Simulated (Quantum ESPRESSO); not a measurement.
# Carriers in K2Te, part 4 of 6

Aim: where do the bands of K2Te have their extrema, how heavy are electrons and holes, and what Seebeck coefficient follows?

Quantum ESPRESSO 7.5; DFT LDA, scalar-relativistic, plane waves, GBRV ultrasoft pseudopotentials.

So far, gap on the ground-state mesh (eV): step 2 (a first look on a coarse mesh) 1.96; step 3 (relaxation) 2.19. The relaxed cell has a = 7.873 Å (conventional setting).

The database entry behind the starting cell differs from later determinations by our own check (0.1 to 0.3 % short, probably kX units), so it need not match the best structure at ambient conditions.

## (5) Bands over the whole zone

A mesh of 14×14×14 points at fixed density shows where the extrema lie and feeds the interpolation.

nscf.in

```
&control
  verbosity = 'high'
   calculation = 'nscf'
   prefix = 'x'
   outdir = './tmp'
   pseudo_dir = './pseudo'
/
&system
  nbnd = 21
   ibrav = 0
   nat = 3
   ntyp = 2
   ecutwfc = 40.0
   ecutrho = 240.0
   occupations = 'fixed'
/
&electrons
  diago_full_acc = .true.
  diago_thr_init = 1.0d-9
   conv_thr = 1.0d-12
   mixing_beta = 0.7
   electron_maxstep = 100
/
ATOMIC_SPECIES
 K      39.0983  K.upf
 Te    127.6000  Te.upf
CELL_PARAMETERS angstrom
     0.000000000    3.936722228    3.936722228
     3.936722228    0.000000000    3.936722228
     3.936722228    3.936722228    0.000000000
ATOMIC_POSITIONS crystal
 K      0.250000000   0.250000000   0.250000000
 K      0.750000000   0.750000000   0.750000000
 Te     0.000000000   0.000000000   0.000000000
K_POINTS automatic
 14 14 14 0 0 0
```

Run with:

```
$ OMP_NUM_THREADS=1 mpirun -n 4 pw.x -nk 4 -in nscf.in > nscf.out
```

Log:

```text
[banner, memory and clock lines left out]
Program PWSCF v.7.5

     Atomic positions and unit cell read from directory:
     ./tmp/x.save/

     Message from routine setup:
     using ibrav=0 with symmetry is DISCOURAGED, use correct ibrav instead

     G-vector sticks info

     bravais-lattice index     =            0
     lattice parameter (alat)  =      10.5208  a.u.
     unit-cell volume          =     823.4380 (a.u.)^3
     number of atoms/cell      =            3
     number of atomic types    =            2
     number of electrons       =        24.00
     number of Kohn-Sham states=           21
     kinetic-energy cutoff     =      40.0000  Ry
     charge density cutoff     =     240.0000  Ry
     Exchange-correlation= SLA  PZ   NOGX NOGC
                           (   1   1   0   0   0   0   0)

     celldm(1)=  10.520797  celldm(2)=   0.000000  celldm(3)=   0.000000
     celldm(4)=   0.000000  celldm(5)=   0.000000  celldm(6)=   0.000000

     crystal axes: (cart. coord. in units of alat)
               a(1) = (   0.000000   0.707107   0.707107 )
               a(2) = (   0.707107   0.000000   0.707107 )
               a(3) = (   0.707107   0.707107   0.000000 )

     reciprocal axes: (cart. coord. in units 2 pi/alat)
               b(1) = ( -0.707107  0.707107  0.707107 )
               b(2) = (  0.707107 -0.707107  0.707107 )
               b(3) = (  0.707107  0.707107 -0.707107 )

     PseudoPot. # 1 for K  read from file:
     ./pseudo/K.upf
     Pseudo is Ultrasoft + core correction, Zval =  9.0
     Using radial grid of  841 points,  6 beta functions with:
                l(1) =   0
                l(2) =   0
                l(3) =   1
                l(4) =   1
                l(5) =   2
                l(6) =   2
     Q(r) pseudized with  6 coefficients,  rinner =    1.500   1.500   1.500
                                                       1.500   1.500

     PseudoPot. # 2 for Te read from file:
     ./pseudo/Te.upf
     Pseudo is Ultrasoft + core correction, Zval =  6.0
     Using radial grid of  891 points,  5 beta functions with:
                l(1) =   0
                l(2) =   0
                l(3) =   1
                l(4) =   1
                l(5) =   2
     Q(r) pseudized with  6 coefficients,  rinner =    1.800   1.800   1.800
                                                       1.800   1.800

     atomic species   valence    mass     pseudopotential
     K                 9.00    39.09830     K ( 1.00)
     Te                6.00   127.60000     Te( 1.00)

     48 Sym. Ops., with inversion, found

   Cartesian axes

     site n.     atom                  positions (alat units)
         1        K      tau(   1) = (   0.3535534   0.3535534   0.3535534  )
         2        K      tau(   2) = (   1.0606602   1.0606602   1.0606602  )
         3        Te     tau(   3) = (   0.0000000   0.0000000   0.0000000  )

   Crystallographic axes

     site n.     atom                  positions (cryst. coord.)
         1        K      tau(   1) = (  0.2500000  0.2500000  0.2500000  )
         2        K      tau(   2) = (  0.7500000  0.7500000  0.7500000  )
         3        Te     tau(   3) = (  0.0000000  0.0000000  0.0000000  )

     number of k points=   104
                       cart. coord. in units 2pi/alat
        k(    1) = (   0.0000000   0.0000000   0.0000000), wk =   0.0007289
        k(    2) = (   0.0505076   0.0505076  -0.0505076), wk =   0.0058309
        k(    3) = (   0.1010153   0.1010153  -0.1010153), wk =   0.0058309
        k(    4) = (   0.1515229   0.1515229  -0.1515229), wk =   0.0058309
        k(    5) = (   0.2020305   0.2020305  -0.2020305), wk =   0.0058309
        k(    6) = (   0.2525381   0.2525381  -0.2525381), wk =   0.0058309
        [...]

                       cryst. coord.
        k(    1) = (   0.0000000   0.0000000   0.0000000), wk =   0.0007289
        k(    2) = (   0.0000000   0.0000000   0.0714286), wk =   0.0058309
        k(    3) = (   0.0000000   0.0000000   0.1428571), wk =   0.0058309
        k(    4) = (  -0.0000000  -0.0000000   0.2142857), wk =   0.0058309
        k(    5) = (   0.0000000   0.0000000   0.2857143), wk =   0.0058309
        k(    6) = (   0.0000000   0.0000000   0.3571429), wk =   0.0058309
        [...]

     Dense  grid:    51493 G-vectors     FFT dimensions: (  54,  54,  54)

     Smooth grid:    27989 G-vectors     FFT dimensions: (  45,  45,  45)

     Dynamical RAM for                 wfc:       1.13 MB

     Dynamical RAM for     wfc (w. buffer):       1.13 MB

     Dynamical RAM for           str. fact:       1.57 MB

     Dynamical RAM for           local pot:       0.00 MB

     Dynamical RAM for          nlocal pot:       2.63 MB

     Dynamical RAM for                qrad:       2.49 MB

     Dynamical RAM for          rho,v,vnew:       5.96 MB

     Dynamical RAM for           G-vectors:       3.16 MB

     Dynamical RAM for          h,s,v(r/c):       0.08 MB

     Dynamical RAM for          <psi|beta>:       0.02 MB

     Dynamical RAM for                 psi:       2.25 MB

     Dynamical RAM for                hpsi:       2.25 MB

     Dynamical RAM for                spsi:       2.25 MB

     Dynamical RAM for      wfcinit/wfcrot:       2.26 MB

     Dynamical RAM for           addusdens:      37.52 MB

     The potential is recalculated from file :
     ./tmp/x.save/charge-density

     Starting wfcs are   20 randomized atomic wfcs +    1 random wfcs

     Band Structure Calculation
     Davidson diagonalization with overlap

     Computing kpt #:     1  of    26 on this pool

     Computing kpt #:     2  of    26 on this pool

     Computing kpt #:     3  of    26 on this pool

     Computing kpt #:     4  of    26 on this pool

     Computing kpt #:     5  of    26 on this pool

     Computing kpt #:     6  of    26 on this pool

     Computing kpt #:     7  of    26 on this pool

     Computing kpt #:     8  of    26 on this pool

     Computing kpt #:     9  of    26 on this pool

     Computing kpt #:    10  of    26 on this pool

     Computing kpt #:    11  of    26 on this pool

     Computing kpt #:    12  of    26 on this pool

     Computing kpt #:    13  of    26 on this pool

     Computing kpt #:    14  of    26 on this pool

     Computing kpt #:    15  of    26 on this pool

     Computing kpt #:    16  of    26 on this pool

     Computing kpt #:    17  of    26 on this pool

     Computing kpt #:    18  of    26 on this pool

     Computing kpt #:    19  of    26 on this pool

     Computing kpt #:    20  of    26 on this pool

     Computing kpt #:    21  of    26 on this pool

     Computing kpt #:    22  of    26 on this pool

     Computing kpt #:    23  of    26 on this pool

     Computing kpt #:    24  of    26 on this pool

     Computing kpt #:    25  of    26 on this pool

     Computing kpt #:    26  of    26 on this pool

     ethr =  1.00E-09,  avg # of iterations = 69.5

     End of band structure calculation

          k = 0.0000 0.0000 0.0000 (  3527 PWs)   bands (ev):

   -26.7571 -26.7125 -10.5285 -10.5285 -10.5285 -10.3728 -10.3728 -10.3728
    -6.4494   2.1407   2.1407   2.1407   4.4441   7.1021   7.1021   9.0213
     9.0213   9.0213   9.4653   9.4653   9.4653

          k = 0.0505 0.0505-0.0505 (  3521 PWs)   bands (ev):

   -26.7565 -26.7130 -10.5284 -10.5268 -10.5268 -10.3774 -10.3746 -10.3746
    -6.4393   2.0766   2.1459   2.1459   4.5719   7.1008   7.1008   8.9233
     9.0038   9.0038   9.3120   9.5042   9.5042

          k = 0.1010 0.1010-0.1010 (  3539 PWs)   bands (ev):

   -26.7548 -26.7146 -10.5261 -10.5221 -10.5221 -10.3922 -10.3812 -10.3812
    -6.4110   1.9261   2.1601   2.1601   4.9015   7.1010   7.1010   8.7096
     8.9296   8.9598   8.9598   9.5964   9.5964

          k = 0.1515 0.1515-0.1515 (  3545 PWs)   bands (ev):

   -26.7520 -26.7172 -10.5234 -10.5141 -10.5141 -10.4120 -10.3917 -10.3917
    -6.3705   1.7581   2.1807   2.1807   5.3258   7.1116   7.1116   8.3630
     8.6270   8.9089   8.9089   9.6742   9.6742

     [... levels at further points cut ...]
          k =-0.7071 0.3030-0.0000 (  3502 PWs)   bands (ev):

   -26.7357 -26.7324 -10.6464 -10.5858 -10.4856 -10.4358 -10.3390 -10.3338
    -6.1941   1.6515   1.8544   2.2241   5.5080   7.1640   7.5659   8.0179
     8.7927   8.9477   9.8028   9.8032  10.8682

     highest occupied, lowest unoccupied level (ev):     2.2584    4.4441

     XML data file, pseudopotentials, collected wavefunctions
```

Run time: 46 s. Hardware: 4 MPI ranks of Arm Neoverse V2, shared host; peak memory 0.09 GiB; 3 min of CPU time.

This step gave:

```
gap on the band mesh : 2.186 eV
```

## (6) Bands along a path

Eigenvalues along a path through the zone show the dispersion between the points of the mesh.

A path through the symmetry points, for the eye.

bands.in, as its differences from nscf.in of step 5:

```diff
@@ -2,3 +2,3 @@
   verbosity = 'high'
-   calculation = 'nscf'
+   calculation = 'bands'
    prefix = 'x'
@@ -34,3 +34,12 @@
  Te     0.000000000   0.000000000   0.000000000
-K_POINTS automatic
- 14 14 14 0 0 0
+K_POINTS crystal
+ 50
+   0.000000000  0.000000000  0.000000000 1
+   0.062500000  0.000000000  0.062500000 1
+   0.125000000  0.000000000  0.125000000 1
+   0.187500000  0.000000000  0.187500000 1
+   0.250000000  0.000000000  0.250000000 1
+   0.312500000  0.000000000  0.312500000 1
+   0.375000000  0.000000000  0.375000000 1
+   0.437500000  0.000000000  0.437500000 1
+      [... 42 more points cut here ...]
```

Run with:

```
$ OMP_NUM_THREADS=1 mpirun -n 4 pw.x -nk 4 -in bands.in > bands.out
```

Log:

```text
[banner, memory and clock lines left out]
Program PWSCF v.7.5

     Atomic positions and unit cell read from directory:
     ./tmp/x.save/

     Message from routine setup:
     using ibrav=0 with symmetry is DISCOURAGED, use correct ibrav instead

     G-vector sticks info

     bravais-lattice index     =            0
     lattice parameter (alat)  =      10.5208  a.u.
     unit-cell volume          =     823.4380 (a.u.)^3
     number of atoms/cell      =            3
     number of atomic types    =            2
     number of electrons       =        24.00
     number of Kohn-Sham states=           21
     kinetic-energy cutoff     =      40.0000  Ry
     charge density cutoff     =     240.0000  Ry
     Exchange-correlation= SLA  PZ   NOGX NOGC
                           (   1   1   0   0   0   0   0)

     celldm(1)=  10.520797  celldm(2)=   0.000000  celldm(3)=   0.000000
     celldm(4)=   0.000000  celldm(5)=   0.000000  celldm(6)=   0.000000

     crystal axes: (cart. coord. in units of alat)
               a(1) = (   0.000000   0.707107   0.707107 )
               a(2) = (   0.707107   0.000000   0.707107 )
               a(3) = (   0.707107   0.707107   0.000000 )

     reciprocal axes: (cart. coord. in units 2 pi/alat)
               b(1) = ( -0.707107  0.707107  0.707107 )
               b(2) = (  0.707107 -0.707107  0.707107 )
               b(3) = (  0.707107  0.707107 -0.707107 )

     PseudoPot. # 1 for K  read from file:
     ./pseudo/K.upf
     Pseudo is Ultrasoft + core correction, Zval =  9.0
     Using radial grid of  841 points,  6 beta functions with:
                l(1) =   0
                l(2) =   0
                l(3) =   1
                l(4) =   1
                l(5) =   2
                l(6) =   2
     Q(r) pseudized with  6 coefficients,  rinner =    1.500   1.500   1.500
                                                       1.500   1.500

     PseudoPot. # 2 for Te read from file:
     ./pseudo/Te.upf
     Pseudo is Ultrasoft + core correction, Zval =  6.0
     Using radial grid of  891 points,  5 beta functions with:
                l(1) =   0
                l(2) =   0
                l(3) =   1
                l(4) =   1
                l(5) =   2
     Q(r) pseudized with  6 coefficients,  rinner =    1.800   1.800   1.800
                                                       1.800   1.800

     atomic species   valence    mass     pseudopotential
     K                 9.00    39.09830     K ( 1.00)
     Te                6.00   127.60000     Te( 1.00)

     48 Sym. Ops., with inversion, found

   Cartesian axes

     site n.     atom                  positions (alat units)
         1        K      tau(   1) = (   0.3535534   0.3535534   0.3535534  )
         2        K      tau(   2) = (   1.0606602   1.0606602   1.0606602  )
         3        Te     tau(   3) = (   0.0000000   0.0000000   0.0000000  )

   Crystallographic axes

     site n.     atom                  positions (cryst. coord.)
         1        K      tau(   1) = (  0.2500000  0.2500000  0.2500000  )
         2        K      tau(   2) = (  0.7500000  0.7500000  0.7500000  )
         3        Te     tau(   3) = (  0.0000000  0.0000000  0.0000000  )

     number of k points=    50
                       cart. coord. in units 2pi/alat
        k(    1) = (   0.0000000   0.0000000   0.0000000), wk =   0.0400000
        k(    2) = (   0.0000000   0.0883883   0.0000000), wk =   0.0400000
        k(    3) = (   0.0000000   0.1767767   0.0000000), wk =   0.0400000
        k(    4) = (  -0.0000000   0.2651650   0.0000000), wk =   0.0400000
        k(    5) = (   0.0000000   0.3535534   0.0000000), wk =   0.0400000
        k(    6) = (   0.0000000   0.4419417  -0.0000000), wk =   0.0400000
        [...]

                       cryst. coord.
        k(    1) = (   0.0000000   0.0000000   0.0000000), wk =   0.0400000
        k(    2) = (   0.0625000   0.0000000   0.0625000), wk =   0.0400000
        k(    3) = (   0.1250000   0.0000000   0.1250000), wk =   0.0400000
        k(    4) = (   0.1875000   0.0000000   0.1875000), wk =   0.0400000
        k(    5) = (   0.2500000   0.0000000   0.2500000), wk =   0.0400000
        k(    6) = (   0.3125000   0.0000000   0.3125000), wk =   0.0400000
        [...]

     Dense  grid:    51493 G-vectors     FFT dimensions: (  54,  54,  54)

     Smooth grid:    27989 G-vectors     FFT dimensions: (  45,  45,  45)

     Dynamical RAM for                 wfc:       1.13 MB

     Dynamical RAM for     wfc (w. buffer):       1.13 MB

     Dynamical RAM for           str. fact:       1.57 MB

     Dynamical RAM for           local pot:       0.00 MB

     Dynamical RAM for          nlocal pot:       2.63 MB

     Dynamical RAM for                qrad:       2.49 MB

     Dynamical RAM for          rho,v,vnew:       5.96 MB

     Dynamical RAM for           G-vectors:       3.16 MB

     Dynamical RAM for          h,s,v(r/c):       0.08 MB

     Dynamical RAM for          <psi|beta>:       0.02 MB

     Dynamical RAM for                 psi:       2.25 MB

     Dynamical RAM for                hpsi:       2.25 MB

     Dynamical RAM for                spsi:       2.25 MB

     Dynamical RAM for      wfcinit/wfcrot:       2.26 MB

     Dynamical RAM for           addusdens:      37.52 MB

     The potential is recalculated from file :
     ./tmp/x.save/charge-density

     Starting wfcs are   20 randomized atomic wfcs +    1 random wfcs

     Band Structure Calculation
     Davidson diagonalization with overlap

     Computing kpt #:     1  of    13 on this pool

     Computing kpt #:     2  of    13 on this pool

     Computing kpt #:     3  of    13 on this pool

     Computing kpt #:     4  of    13 on this pool

     Computing kpt #:     5  of    13 on this pool

     Computing kpt #:     6  of    13 on this pool

     Computing kpt #:     7  of    13 on this pool

     Computing kpt #:     8  of    13 on this pool

     Computing kpt #:     9  of    13 on this pool

     Computing kpt #:    10  of    13 on this pool

     Computing kpt #:    11  of    13 on this pool

     Computing kpt #:    12  of    13 on this pool

     Computing kpt #:    13  of    13 on this pool

     ethr =  1.00E-09,  avg # of iterations = 66.9

     End of band structure calculation

          k = 0.0000 0.0000 0.0000 (  3527 PWs)   bands (ev):

   -26.7571 -26.7125 -10.5285 -10.5285 -10.5285 -10.3728 -10.3728 -10.3728
    -6.4494   2.1407   2.1407   2.1407   4.4441   7.1021   7.1021   9.0213
     9.0213   9.0213   9.4653   9.4653   9.4653

          k = 0.0000 0.0884 0.0000 (  3523 PWs)   bands (ev):

   -26.7565 -26.7131 -10.5303 -10.5303 -10.5219 -10.3839 -10.3712 -10.3712
    -6.4391   2.0760   2.1455   2.1455   4.5752   7.0676   7.1312   8.8650
     9.0300   9.0300   9.4095   9.4584   9.4584

          k = 0.0000 0.1768 0.0000 (  3539 PWs)   bands (ev):

   -26.7548 -26.7146 -10.5353 -10.5353 -10.4999 -10.4175 -10.3687 -10.3687
    -6.4098   1.9219   2.1587   2.1587   4.9200   6.9512   7.2172   8.4752
     9.0576   9.0576   9.3383   9.4337   9.4337

          k =-0.0000 0.2652 0.0000 (  3531 PWs)   bands (ev):

   -26.7523 -26.7169 -10.5420 -10.5420 -10.4678 -10.4656 -10.3645 -10.3645
    -6.3670   1.7452   2.1781   2.1781   5.3697   6.7735   7.3566   7.9909
     9.1041   9.1041   9.3882   9.3882   9.3938

     [... levels at further points cut ...]
          k = 0.0000 0.7071 0.0000 (  3490 PWs)   bands (ev):

   -26.7415 -26.7266 -10.6611 -10.5708 -10.5708 -10.3465 -10.3465 -10.3258
    -6.1949   1.3267   2.2542   2.2542   5.2171   6.5247   8.2349   9.0228
     9.0228   9.0501   9.5302   9.5302   9.7284

     XML data file, pseudopotentials, collected wavefunctions
```

Run time: 23 s. Hardware: 4 MPI ranks; peak memory 0.09 GiB; 92 s of CPU time.

The electronic bands at the labelled points (eV, zero at the Fermi or highest occupied level of the dense run; v1 is the highest filled band, c1 the lowest empty one):

| point | v3 | v2 | v1 | c1 | c2 | c3 | c4 |
| --- | --- | --- | --- | --- | --- | --- | --- |
| Γ | -0.12 | -0.12 | -0.12 | 2.19 | 4.84 | 4.84 | 6.76 |
| halfway | -0.67 | -0.06 | -0.06 | 3.44 | 4.49 | 5.25 | 5.28 |
| X | -0.93 | 0.00 | 0.00 | 2.96 | 4.27 | 5.98 | 6.76 |
| halfway | -0.87 | -0.10 | 0.00 | 3.04 | 4.38 | 5.98 | 6.39 |
| U | -0.71 | -0.31 | 0.00 | 3.26 | 4.63 | 5.85 | 5.94 |
| jump to K | -0.71 | -0.31 | 0.00 | 3.26 | 4.63 | 5.85 | 5.94 |
| halfway | -0.62 | -0.15 | -0.04 | 3.66 | 4.71 | 4.82 | 5.75 |
| Γ | -0.12 | -0.12 | -0.12 | 2.19 | 4.84 | 4.84 | 6.76 |
| halfway | -0.58 | -0.07 | -0.07 | 3.28 | 4.86 | 4.86 | 5.86 |
| L | -0.83 | -0.01 | -0.01 | 4.12 | 4.67 | 4.96 | 4.96 |
| halfway | -0.69 | -0.28 | -0.01 | 3.71 | 4.69 | 5.32 | 5.35 |
| W | -0.51 | -0.51 | -0.04 | 3.27 | 5.10 | 5.10 | 5.72 |
| halfway | -0.81 | -0.16 | -0.02 | 3.10 | 4.50 | 5.81 | 6.17 |
| X | -0.93 | 0.00 | 0.00 | 2.96 | 4.27 | 5.98 | 6.76 |

The path shows an indirect gap of 2.19 eV (valence top between X and U, conduction bottom at Γ). The least direct gap is 2.30 eV.

(Part 4 of 6 ends here.)

[Launcher and loader lines and one remark on files are left out of these logs.]

[Logs are printed without paths, hosts, clocks, repeated set-up lines and the standing remarks that a program may print on its own settings, such as how far it seeks lower states.]

[Hosts, paths, dates, database ids (printed as entryN), source tags and the programs' standing remarks are cut or masked in the printed files.]
